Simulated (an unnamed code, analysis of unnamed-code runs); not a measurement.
# Charge state +2 of Fe_Li in LiCl (Fm-3m)

Aim: the structure, spin and electronic states of Fe_Li in LiCl (Fm-3m) with charge +2. The model is a cell of 64 host atoms with 1 Li taken out and 1 Fe put in.

Main program and level: unnamed code; plane-wave PAW DFT, LDA; relaxation and single points of a defect supercell at fixed charge in a uniform background.

**1. The structure**

The cell holds 64 atoms: 31 Li, 32 Cl and 1 Fe. Cell: a = 9.929 Å, b = 9.929 Å, c = 9.929 Å, α = 90.0°, β = 90.0°, γ = 90.0°. It derives from LiCl (space group Fm-3m). Nearest the centre at fractional (0.500, 0.500, 0.500): Fe57 at 0.00 Å, Cl61 at 2.48 Å, Cl31 at 2.48 Å, Cl53 at 2.48 Å, Cl46 at 2.48 Å, Cl62 at 2.48 Å, Cl63 at 2.48 Å, Li12 at 3.51 Å. The cell carries charge +2.

Screening for the image-charge correction: ε∞ = 3.15, ε0 = 9.36, computed on the host (DFPT, PBEsol, on the LDA cell), and a cell off the functional's own equilibrium shifts the ionic part.

The cell's shortest repeat is 9.9 Å.

Spin is on, and the cell's moment is fixed at 5 μB.

**2. Relaxing the atoms, LDA**

Each atom starts 0.05 Å or so off its site in a random direction: a symmetric start keeps its symmetry, and would miss off-centre moves and Jahn–Teller distortions. Forces are taken at the zone centre alone. The cell holds 2 electrons fewer than the neutral one, with a uniform background that keeps it neutral on the whole. The moment is locked at 5 μB to get this spin state; other moments, where tried, are runs of their own.

qp2_M5.relax_smeared/input.yaml reads:

```yaml
crystal:
  lattice:
    - [9.92897872, 0.0, 0.0]
    - [0.0, 9.92897872, 0.0]
    - [0.0, 0.0, 9.92897872]
  atoms:
    - { symbol: Li, position: [0.0, 0.0, 0.0] }
    - { symbol: Li, position: [0.0, 0.25, 0.25] }
    - { symbol: Li, position: [0.25, 0.0, 0.25] }
    - { symbol: Li, position: [0.25, 0.25, 0.0] }
    - { symbol: Cl, position: [0.0, 0.0, 0.25] }
    - { symbol: Cl, position: [0.0, 0.25, 0.0] }
    - { symbol: Cl, position: [0.25, 0.0, 0.0] }
    - { symbol: Cl, position: [0.25, 0.25, 0.25] }
    - { symbol: Li, position: [0.0, 0.0, 0.5] }
    - { symbol: Li, position: [0.0, 0.25, 0.75] }
    - { symbol: Li, position: [0.25, 0.0, 0.75] }
    - { symbol: Li, position: [0.25, 0.25, 0.5] }
    - { symbol: Cl, position: [0.0, 0.0, 0.75] }
    - { symbol: Cl, position: [0.0, 0.25, 0.5] }
    - { symbol: Cl, position: [0.25, 0.0, 0.5] }
    - { symbol: Cl, position: [0.25, 0.25, 0.75] }
    - { symbol: Li, position: [0.0, 0.5, 0.0] }
    - { symbol: Li, position: [0.0, 0.75, 0.25] }
    - { symbol: Li, position: [0.25, 0.5, 0.25] }
    - { symbol: Li, position: [0.25, 0.75, 0.0] }
    - { symbol: Cl, position: [0.0, 0.5, 0.25] }
    - { symbol: Cl, position: [0.0, 0.75, 0.0] }
    - { symbol: Cl, position: [0.25, 0.5, 0.0] }
    - { symbol: Cl, position: [0.25, 0.75, 0.25] }
    - { symbol: Li, position: [0.0, 0.5, 0.5] }
    - { symbol: Li, position: [0.0, 0.75, 0.75] }
    - { symbol: Li, position: [0.25, 0.5, 0.75] }
    - { symbol: Li, position: [0.25, 0.75, 0.5] }
    - { symbol: Cl, position: [0.0, 0.5, 0.75] }
    - { symbol: Cl, position: [0.0, 0.75, 0.5] }
    - { symbol: Cl, position: [0.25, 0.5, 0.5] }
    - { symbol: Cl, position: [0.25, 0.75, 0.75] }
    - { symbol: Li, position: [0.5, 0.0, 0.0] }
    - { symbol: Li, position: [0.5, 0.25, 0.25] }
    - { symbol: Li, position: [0.75, 0.0, 0.25] }
    - { symbol: Li, position: [0.75, 0.25, 0.0] }
    - { symbol: Cl, position: [0.5, 0.0, 0.25] }
    - { symbol: Cl, position: [0.5, 0.25, 0.0] }
    - { symbol: Cl, position: [0.75, 0.0, 0.0] }
    - { symbol: Cl, position: [0.75, 0.25, 0.25] }
    - { symbol: Li, position: [0.5, 0.0, 0.5] }
    - { symbol: Li, position: [0.5, 0.25, 0.75] }
    - { symbol: Li, position: [0.75, 0.0, 0.75] }
    - { symbol: Li, position: [0.75, 0.25, 0.5] }
    - { symbol: Cl, position: [0.5, 0.0, 0.75] }
    - { symbol: Cl, position: [0.5, 0.25, 0.5] }
    - { symbol: Cl, position: [0.75, 0.0, 0.5] }
    - { symbol: Cl, position: [0.75, 0.25, 0.75] }
    - { symbol: Li, position: [0.5, 0.5, 0.0] }
    - { symbol: Li, position: [0.5, 0.75, 0.25] }
    - { symbol: Li, position: [0.75, 0.5, 0.25] }
    - { symbol: Li, position: [0.75, 0.75, 0.0] }
    - { symbol: Cl, position: [0.5, 0.5, 0.25] }
    - { symbol: Cl, position: [0.5, 0.75, 0.0] }
    - { symbol: Cl, position: [0.75, 0.5, 0.0] }
    - { symbol: Cl, position: [0.75, 0.75, 0.25] }
    - { symbol: Fe, position: [0.5, 0.5, 0.5], spin: 5.0 }
    - { symbol: Li, position: [0.5, 0.75, 0.75] }
    - { symbol: Li, position: [0.75, 0.5, 0.75] }
    - { symbol: Li, position: [0.75, 0.75, 0.5] }
    - { symbol: Cl, position: [0.5, 0.5, 0.75] }
    - { symbol: Cl, position: [0.5, 0.75, 0.5] }
    - { symbol: Cl, position: [0.75, 0.5, 0.5] }
    - { symbol: Cl, position: [0.75, 0.75, 0.75] }
  host:
    repeats: [2, 2, 2]
    atoms:
      - { symbol: Li, position: [0.0, 0.0, 0.0] }
      - { symbol: Li, position: [0.0, 0.5, 0.5] }
      # ... 6 more atoms of the perfect host
total_charge: 2
basis:
  ecutwfc: 420
  xc_grid: 2
hamiltonian:
  xc: lda
kpoints:
  mp_grid: { grid: [1, 1, 1] }
magnetization:
  spin_polarized: true
  initial_magnetization: 5
  spin_locking: { lock_magnetization: hard }
scf:
  occupations: { method: fermi_dirac, width: 0.01 }
  max_iter: 80
output:
  forces: true
  charged_corrections:
    epsilon: 3.15
    static_epsilon: 9.36
    defect_position: [0.5, 0.5, 0.5]
relax:
  f_tol: 0.01
  max_steps: 80
  random_displacement: { amplitude: 0.05, seed: 7029 }
checkpoint:
  write: "../qp2_M5.relax_smeared.run"
  compress: false
  write_wavefunctions: true
  write_every: 100000
```

Command:

```console
> dft run input.yaml --threads 4 --pin off --max-ram 7536MiB --backend cpu --events-out ev --progress --plain --runs-dir out
```

Numbers of over 12 decimals in the logs are rounded to 6 here.

What it wrote:

```text
[... repeated set-up lines and file paths are left out, and long positions are rounded to six places ...]
Warning: where an SCF of this run starts from atoms to list the orders of its open shells, Fe (site 56, from 0) starts with 4.00 μB on its 3d shell, in the place of the 5.00 μB that the deck gives it: its open shells can hold no more by Hund's first rule. [...]
Engine: dft, aarch64-unknown-linux-gnu
Pseudopotentials: kind: paw
Pseudopotential: Li, paw, valence charge 3, recommended cutoff 420 eV (normal), Li.paw
Pseudopotential: Cl, paw, valence charge 7, recommended cutoff 420 eV (normal), Cl.paw
Pseudopotential: Fe, paw, valence charge 16, recommended cutoff 420 eV (normal), Fe.paw
Functional definition: SPW92
  exchange = slater_x
  correlation = pw_c
Crystal: 64 atoms, lattice volume = 978.845 Å³
Basis set: ecut = 420 eV, 19213 PW (Γ), exchange–correlation on 144×144×144 points (8 copies of the dense FFT grid, shifted against one another)
Bands: 232, of which v1, the nominal top of the filled ones, is band 166 counted from 1 (165 counted from 0)
Symmetry: 1 space group operations
k-points: 1
Non-local potential: Li, projectors of the file, l = 0: 3, l = 1: 2, l = 2: 1
Non-local potential: Cl, projectors of the file, l = 0: 2, l = 1: 2, l = 2: 2
Non-local potential: Fe, projectors of the file, l = 0: 3, l = 1: 2, l = 2: 3, l = 3: 1
PAW form: soft (Blöchl's): semilocal exchange-correlation on the pseudo side does not see the compensation charge
PAW frozen core: Cl, regenerated for the run's functional, and the local potential with it (the file was generated under x = pbe(κ = 0.804, μ = 0.219515), c = pbe(β = 0.066725))
PAW frozen core: Fe, regenerated for the run's functional, and the local potential with it (the file was generated under x = pbe(κ = 0.804, μ = 0.219515), c = pbe(β = 0.066725))
PAW one-centre angular grid: Li, 110 points (default); XC on 64 Gauss nodes
PAW one-centre angular grid: Cl, 110 points (default); XC on 64 Gauss nodes
PAW one-centre angular grid: Fe, 590 points (default); XC on 64 Gauss nodes
Initial density: superposition of atomic densities (chi_scale 0.1, normalization cell, long waves kept (reshape's long-wave potential 0.27 eV rms))
Starting moments: Σ|m| = 5 μB on 1 of 64 sites
Initial wavefunctions: pseudopotential atomic-orbital guess
Functional: x = slater, c = lda
SCF iter   1: F=—  HF=-44209.137655 eV  |F-HF|=—  |Δ(HF+E_count)|=         —  Δρ=6.02e-2 (↑2.95e-2 ↓6.02e-2)  dr2=8.22e1  dr2_m=2.66e0  M=5.000 μB ∫|m|=5.001 μB  β_m=0.30  ethr=3.10e-3  ⟨swp⟩=8.5  Hψ=2383  notcnv=0  defer=94
preconditioner: auto → Kerker (q_TF=auto, 2.277 Å⁻¹)  [metal: Δε(μ)=0.009 eV  Ē_g=12.376 eV  σ=0.010 eV  W_gap=0.20  n_scr=178 (ndim 8)  ℏωp=19.2 eV  f_vac=0.000  D(μ)=110.10/eV (n_scr^D=1502)]
spin=Collinear: Kerker preconditioning applied to the charge; magnetization (m = ρ↑ − ρ↓) channel mixes plain (no charge-response kernel on spin).
SCF iter   2: F=—  HF=-44206.636501 eV  |F-HF|=—  |Δ(HF+E_count)|=    2.50e0  Δρ=1.27e-2 (↑1.23e-2 ↓1.27e-2)  dr2=6.43e0  dr2_m=8.61e-2  M=5.000 μB ∫|m|=5.014 μB  β_m=0.32  ethr=3.10e-3  ⟨swp⟩=3.5  Hψ=1002  notcnv=0  defer=116
SCF iter   3: F=—  HF=-44205.313173 eV  |F-HF|=—  |Δ(HF+E_count)|=    1.32e0  Δρ=9.88e-3 (↑8.59e-3 ↓9.88e-3)  dr2=2.48e0  dr2_m=1.43e-1  M=5.000 μB ∫|m|=5.021 μB  β_m=0.63  ethr=1.94e-3  ⟨swp⟩=3.0  Hψ=651  notcnv=0  defer=116
SCF iter   4: F=—  HF=-44204.874239 eV  |F-HF|=—  |Δ(HF+E_count)|=   4.39e-1  Δρ=9.59e-3 (↑2.43e-3 ↓9.59e-3)  dr2=1.42e0  dr2_m=1.58e-1  M=5.000 μB ∫|m|=5.040 μB  β_m=0.81  ethr=7.48e-4  ⟨swp⟩=2.5  Hψ=850  notcnv=0  defer=116
SCF iter   5: F=—  HF=-44204.878107 eV  |F-HF|=—  |Δ(HF+E_count)|=   3.87e-3  Δρ=2.25e-3 (↑7.15e-4 ↓2.25e-3)  dr2=8.32e-2  dr2_m=1.37e-2  M=5.000 μB ∫|m|=5.031 μB  β_m=0.81  ethr=4.30e-4  ⟨swp⟩=3.0  Hψ=854  notcnv=0  defer=116
SCF iter   6: F=—  HF=-44204.854586 eV  |F-HF|=—  |Δ(HF+E_count)|=         —  Δρ=1.95e-3 (↑3.56e-4 ↓1.95e-3)  dr2=6.69e-2  dr2_m=6.74e-3  M=5.000 μB ∫|m|=5.027 μB  β_m=0.81  ethr=2.51e-5  ⟨swp⟩=3.0  Hψ=896  notcnv=0  defer=116
SCF iter   7: F=—  HF=-44204.863073 eV  |F-HF|=—  |Δ(HF+E_count)|=   8.49e-3  Δρ=2.07e-4 (↑2.00e-4 ↓2.07e-4)  dr2=1.49e-3  dr2_m=9.16e-5  M=5.000 μB ∫|m|=5.030 μB  β_m=0.76  ethr=2.02e-5  ⟨swp⟩=3.0  Hψ=593  notcnv=0  defer=116
SCF iter   8: F=—  HF=-44204.862806 eV  |F-HF|=—  |Δ(HF+E_count)|=   2.67e-4  Δρ=1.37e-4 (↑4.45e-5 ↓1.37e-4)  dr2=1.95e-4  dr2_m=3.89e-5  M=5.000 μB ∫|m|=5.030 μB  β_m=0.88  ethr=4.50e-7  ⟨swp⟩=2.0  Hψ=835  notcnv=0  defer=116
SCF iter   9: F=—  HF=-44204.862821 eV  |F-HF|=—  |Δ(HF+E_count)|=   1.49e-5  Δρ=4.63e-5 (↑1.42e-5 ↓4.63e-5)  dr2=3.53e-5  dr2_m=3.54e-6  M=5.000 μB ∫|m|=5.031 μB  β_m=0.89  ethr=5.89e-8  ⟨swp⟩=2.0  Hψ=796  notcnv=0  defer=116
SCF iter  10: F=—  HF=-44204.862821 eV  |F-HF|=—  |Δ(HF+E_count)|=   5.56e-7  Δρ=1.88e-5 (↑5.64e-6 ↓1.88e-5)  dr2=5.24e-6  dr2_m=6.76e-7  M=5.000 μB ∫|m|=5.031 μB  β_m=0.90  ethr=1.07e-8  ⟨swp⟩=2.0  Hψ=732  notcnv=0  defer=116
SCF iter  11: F=—  HF=-44204.862821 eV  |F-HF|=—  |Δ(HF+E_count)|=   3.89e-7  Δρ=1.49e-5 (↑2.91e-6 ↓1.49e-5)  dr2=3.33e-6  dr2_m=4.10e-7  M=5.000 μB ∫|m|=5.030 μB  β_m=0.90  ethr=1.58e-9  ⟨swp⟩=2.0  Hψ=795  notcnv=0  defer=116
SCF iter  12: F=—  HF=-44204.862821 eV  |F-HF|=—  |Δ(HF+E_count)|=   1.01e-7  Δρ=1.04e-5 (↑2.01e-6 ↓1.04e-5)  dr2=1.74e-6  dr2_m=1.85e-7  M=5.000 μB ∫|m|=5.031 μB  β_m=0.82  ethr=1.01e-9  ⟨swp⟩=2.0  Hψ=798  notcnv=0  defer=116
SCF iter  13: F=—  HF=-44204.862821 eV  |F-HF|=—  |Δ(HF+E_count)|=   2.06e-8  Δρ=1.43e-5 (↑1.26e-6 ↓1.43e-5)  dr2=3.09e-6  dr2_m=4.02e-7  M=5.000 μB ∫|m|=5.030 μB  β_m=0.81  ethr=5.25e-10  ⟨swp⟩=2.0  Hψ=778  notcnv=0  defer=116
SCF iter  14: F=—  HF=-44204.862821 eV  |F-HF|=—  |Δ(HF+E_count)|=   4.24e-8  Δρ=2.36e-6 (↑3.39e-7 ↓2.36e-6)  dr2=9.67e-8  dr2_m=1.25e-8  M=5.000 μB ∫|m|=5.031 μB  β_m=0.74  ethr=5.25e-10  ⟨swp⟩=1.0  Hψ=464  notcnv=0  defer=116
SCF iter  15: F=-44204.862819 eV  HF=-44204.862821 eV  |F-HF|=2.28e-6  |Δ(HF+E_count)|=   2.35e-8  Δρ=1.21e-5 (↑2.90e-7 ↓1.21e-5)  dr2=2.43e-6  dr2_m=3.19e-7  M=5.000 μB ∫|m|=5.031 μB  ethr=2.92e-11  ⟨swp⟩=1.0  Hψ=936  notcnv=0
SCF 1 converged in 15 iterations: F = -44204.862819 eV  dr2 = 2.43e-6
  greatest PAW one-centre occupation: 1.004 electrons in one spin orbital (limit 2), on the Fe atom at site 56 (counted from 0), in its partial waves of l = 1
relax step   1: F+E_penalty+E_count = -44204.86281851 eV  Δ(F+E_penalty+E_count) = +0.000e0 eV  max|allowed force component| = 1.202e0 eV/Å  Δτ_max = 0.0000 Å  (15 SCF iters, dr2 threshold 2.50e-6 eV, accepted)
[... the SCF cycles and remarks between the steps are left out from here to the last step ...]
relax step   2: F+E_penalty+E_count = -44205.97388710 eV  Δ(F+E_penalty+E_count) = -1.111e0 eV  max|allowed force component| = 3.508e-1 eV/Å  Δτ_max = 0.1502 Å  (7 SCF iters, dr2 threshold 9.04e-5 eV, accepted)
relax step   3: F+E_penalty+E_count = -44206.16456256 eV  Δ(F+E_penalty+E_count) = -1.907e-1 eV  max|allowed force component| = 2.570e-2 eV/Å  Δτ_max = 0.1267 Å  (7 SCF iters, dr2 threshold 7.69e-6 eV, accepted)
SCF iter   1: F=—  HF=-44206.165283 eV  |F-HF|=—  |Δ(HF+E_count)|=         —  Δρ=2.55e-4 (↑2.01e-4 ↓2.55e-4)  dr2=1.78e-3  dr2_m=5.53e-5  M=5.000 μB ∫|m|=5.028 μB  β_m=0.65  ethr=6.87e-6  ⟨swp⟩=5.5  Hψ=1158  notcnv=0  defer=122
SCF iter   2: F=—  HF=-44206.165876 eV  |F-HF|=—  |Δ(HF+E_count)|=   5.93e-4  Δρ=8.36e-5 (↑7.72e-5 ↓8.36e-5)  dr2=2.04e-4  dr2_m=4.66e-6  M=5.000 μB ∫|m|=5.028 μB  β_m=0.61  ethr=5.37e-7  ⟨swp⟩=2.0  Hψ=735  notcnv=0  defer=122
SCF iter   3: F=—  HF=-44206.165847 eV  |F-HF|=—  |Δ(HF+E_count)|=   2.90e-5  Δρ=2.29e-5 (↑2.29e-5 ↓2.17e-5)  dr2=1.78e-5  dr2_m=3.03e-7  M=5.000 μB ∫|m|=5.028 μB  β_m=0.74  ethr=6.16e-8  ⟨swp⟩=2.0  Hψ=799  notcnv=0  defer=122
SCF iter   4: F=—  HF=-44206.165846 eV  |F-HF|=—  |Δ(HF+E_count)|=   7.79e-7  Δρ=1.30e-5 (↑1.30e-5 ↓1.17e-5)  dr2=4.41e-6  dr2_m=3.39e-8  M=5.000 μB ∫|m|=5.028 μB  β_m=0.64  ethr=5.38e-9  ⟨swp⟩=2.0  Hψ=787  notcnv=0  defer=122
SCF iter   5: F=—  HF=-44206.165845 eV  |F-HF|=—  |Δ(HF+E_count)|=   7.59e-7  Δρ=4.14e-6 (↑4.14e-6 ↓3.58e-6)  dr2=2.08e-7  dr2_m=5.70e-8  M=5.000 μB ∫|m|=5.028 μB  β_m=0.82  ethr=1.33e-9  ⟨swp⟩=2.0  Hψ=787  notcnv=0  defer=122
SCF iter   6: F=—  HF=-44206.165846 eV  |F-HF|=—  |Δ(HF+E_count)|=   6.47e-8  Δρ=7.78e-7 (↑7.78e-7 ↓4.14e-7)  dr2=7.81e-9  dr2_m=1.19e-9  M=5.000 μB ∫|m|=5.028 μB  β_m=0.86  ethr=6.28e-11  ⟨swp⟩=2.0  Hψ=711  notcnv=0  defer=122
SCF iter   7: F=-44206.165845 eV  HF=-44206.165846 eV  |F-HF|=2.33e-8  |Δ(HF+E_count)|=   2.26e-9  Δρ=1.20e-6 (↑1.94e-7 ↓1.20e-6)  dr2=2.50e-8  dr2_m=2.44e-9  M=5.000 μB ∫|m|=5.028 μB  ethr=2.36e-12  ⟨swp⟩=1.0  Hψ=1267  notcnv=0
SCF 4 converged in 7 iterations: F = -44206.165845 eV  dr2 = 2.50e-8
relax step   4: F+E_penalty+E_count = -44206.16584548 eV  Δ(F+E_penalty+E_count) = -1.283e-3 eV  max|allowed force component| = 4.344e-3 eV/Å  Δτ_max = 0.0086 Å  (7 SCF iters, accepted)
NSCF: frozen V_eff on 1 k-points
the band table was solved once a step of the walk had ended and its energy, with any forces and stress, was formed, with the checks that follow a solve (2276 applications of the Hamiltonian). They found nothing against the state; [...]
SCF converged after 7 iterations
Stability checked in part: among states of this total moment the steps that led to this state did not find it unstable. No probe was made; neither looks for a lower state of another moment (fixed_total_moment; see scf.lower_state_search)
Magnetization: 5.0000 μB (168.0000 up, 163.0000 down)
Absolute magnetization: 5.0282 μB (∫|ρ↑−ρ↓|, with the PAW one-centre terms)
Spin contamination: 0.0056 ħ² per cell (⟨S²⟩ above its minimum at these occupations)
Per-site moments (μB) at R_I (Å): [(-8.66746540628284e-6, 1.030249), (5.87167163490513e-5, 1.014944), (5.9014507949520506e-5, 1.015057), [... 61 left out ...]
Free energy (F): -44206.165845 eV
Harris-Foulkes:  -44206.165846 eV  (|F-HF|=2.33e-8)
Internal energy: -44206.165845 eV  (E = F + TS)
E sigma→0 (E₀):  -44206.165845 eV
Fermi energy:    3.112038 (↑ 5.778539, ↓ 3.033448) eV
--- Per-component energies (eV) ---
  E_band       = -3405.416223
  E_kinetic    = 6196.802343
  E_local      = -14045.318658  (includes V_loc(G=0)·N_el)
  E_nonlocal   = 174.327109
  E_hartree    = 4674.707345
  E_xc         = -3845.003180
  E_vxc        = -4479.876687  (∫ρ·V_xc dr)
  E_paw        = -21891.657961  (= ΣΔE_a)
  E_vpaw       = -600.756825  (= ΣTr[D̂ρ^β])
  E_aug_tail   = 0.004537  (compensation charges beyond the density's cutoff)
  E_ewald      = -15476.524652
  E_core_change = 6.497271  (= ΣΔE_core)
  E_smearing   = -0.000000  (= −TS)
  E_closure    = -0.000000  (closes the sum)
  E_deformation_potential = 25.432217  (in the stress; not in F)
  Σ components = -44206.165845   (vs F -44206.165845, Δ=0.00e0)
--- Forces (eV/Å), atoms counted from 1 ---
  atom   1  Li    -0.00119720     0.00154072    -0.00008882
  atom   2  Li    -0.00058957    -0.00250709    -0.00054554
  [... 9 atoms left out ...]
  atom  12  Li     0.00093508    -0.00036385    -0.00014166
  [... 6 atoms left out ...]
  atom  19  Li    -0.00031634     0.00018941     0.00041990
  [... 11 atoms left out ...]
  atom  31  Cl     0.00165637     0.00034128     0.00123656
  [... 2 atoms left out ...]
  atom  34  Li     0.00048058    -0.00053312    -0.00023943
  [... 11 atoms left out ...]
  atom  46  Cl     0.00005857     0.00021448     0.00066636
  [... 6 atoms left out ...]
  atom  53  Cl     0.00156634    -0.00115897     0.00203280
  [... 3 atoms left out ...]
  atom  57  Fe    -0.00055711     0.00051155    -0.00120832
  [... 3 atoms left out ...]
  atom  61  Cl    -0.00121403    -0.00000142    -0.00095565
  atom  62  Cl     0.00060503    -0.00164075     0.00000561
  atom  63  Cl    -0.00225843    -0.00055736    -0.00040335
  [... 1 atom left out ...]
  max |Σ_I F_I| component: 7.83e-8 eV/Å
--- Charged-cell corrections in eV (Makov–Payne, q = +2.000 e, ε = 9.360) ---
  F (periodic)     = -44206.165845  (uncorrected; the corrections below are reported, never added to it)
  E_corr1          = +0.879238  (monopole, q²α_M/2εL)
  F Makov-Payne    = -44205.286608  (F + E_corr1; no measured alignment; for a localised charge, not one spread in a band: unchecked)
  no potential alignment in this run, which stands beside a crystal: run the host's input off dft write-host-input, and read the two finished runs by dft place-levels (neither reads a slab, a wire or a sheet, whose cell leaves a vacuum)
--- Band table (eV) ---
  k-point 0 ↑: bands = ["-86.4170", "-52.7958", "-52.7957", "-52.7957", [... 224 left out ...] "12.6105", "12.6258", "12.6264", "12.6266"]
  k-point 0 ↓: bands = ["-82.1345", "-48.6431", "-48.6430", "-48.6430", [... 224 left out ...] "12.6368", "12.6821", "12.6859", "12.6868"]
--- Relaxed structure (4 steps of the walk, 4 accepted, 0 SCFs on fresh bases) ---
  F+E_penalty+E_count = -44206.16584548 eV   max|allowed force component| = 4.344e-3 eV/Å
  atoms:
    - { symbol: Li, position: [-7.52321219149315e-5, 5.803021225509609e-5, -0.000396] }
    - { symbol: Li, position: [-0.000157, 0.248068, 0.247360] }
    [... 9 atoms left out ...]
    - { symbol: Li, position: [0.239866, 0.240360, 0.499602] }
    [... 6 atoms left out ...]
    - { symbol: Li, position: [0.239951, 0.500156, 0.239724] }
    [... 11 atoms left out ...]
    - { symbol: Cl, position: [0.262946, 0.500168, 0.499552] }
    [... 2 atoms left out ...]
    - { symbol: Li, position: [0.499770, 0.240306, 0.239789] }
    [... 11 atoms left out ...]
    - { symbol: Cl, position: [0.499805, 0.263361, 0.499546] }
    [... 6 atoms left out ...]
    - { symbol: Cl, position: [0.499743, 0.500234, 0.262722] }
    [... 3 atoms left out ...]
    - { symbol: Fe, position: [0.499790, 0.500182, 0.499601] }
    [... 3 atoms left out ...]
    - { symbol: Cl, position: [0.499835, 0.500163, 0.736437] }
    - { symbol: Cl, position: [0.499760, 0.737022, 0.499603] }
    - { symbol: Cl, position: [0.736642, 0.500207, 0.499569] }
    [... 1 atom left out ...]
```

Wall time 46 s (4 threads of Arm Neoverse V2, shared host); peak memory 1.5 GiB; 2.9 min of CPU time.

The steps of the relaxation:

```
step  energy less that of the first step (eV)  largest force component (eV/Å)
   1                                   0.0000                          1.2024
   2                                  -1.1111                          0.3508
   3                                  -1.3017                          0.0257
   4                                  -1.3030                          0.0043
```

The atoms that moved most (Å, from the sites as typed, ahead of the random displacement, the mean shift of all atoms taken out):

```
atom      dx      dy      dz  length
Li28  -0.099   0.098   0.001   0.139
Li27  -0.099   0.000   0.097   0.139
Li12  -0.099  -0.097   0.000   0.139
Li50  -0.001   0.098  -0.098   0.139
Li19  -0.098   0.000  -0.098   0.138
Li51   0.098   0.000  -0.098   0.138
Li42   0.001  -0.098   0.098   0.138
Li44   0.098  -0.098  -0.001   0.138
```

The largest force component ends at 0.0043 eV/Å, within the tolerance of 0.01 eV/Å. The energy fell by 1.30 eV, counted from the randomly displaced start.

Neighbours of Fe57 at the end:

```
atom  distance (Å)
Cl46         2.351
Cl61         2.352
Cl62         2.352
Cl31         2.352
Cl63         2.352
Cl53         2.352
Li59         3.648
Li60         3.648
Li58         3.648
Li34         3.649
Li19         3.649
Li44         3.649
Li42         3.649
Li50         3.649
Li51         3.649
Li12         3.649
```

(Continued in part 2 of 2.)

[Logs are printed without paths, hosts, clocks, repeated set-up lines and the standing remarks that a program may print on its own settings, such as how far it seeks lower states.]

[Hosts, paths, dates, database ids (printed as entryN), source tags and the programs' standing remarks are cut or masked in the printed files.]

[A defect's name tells the site on which it was built; relaxed atoms can leave that site.]

[For some hosts the program warned that the k-mesh of the response run may be too coarse for force constants and the static dielectric constant; such warnings are not shown here.]
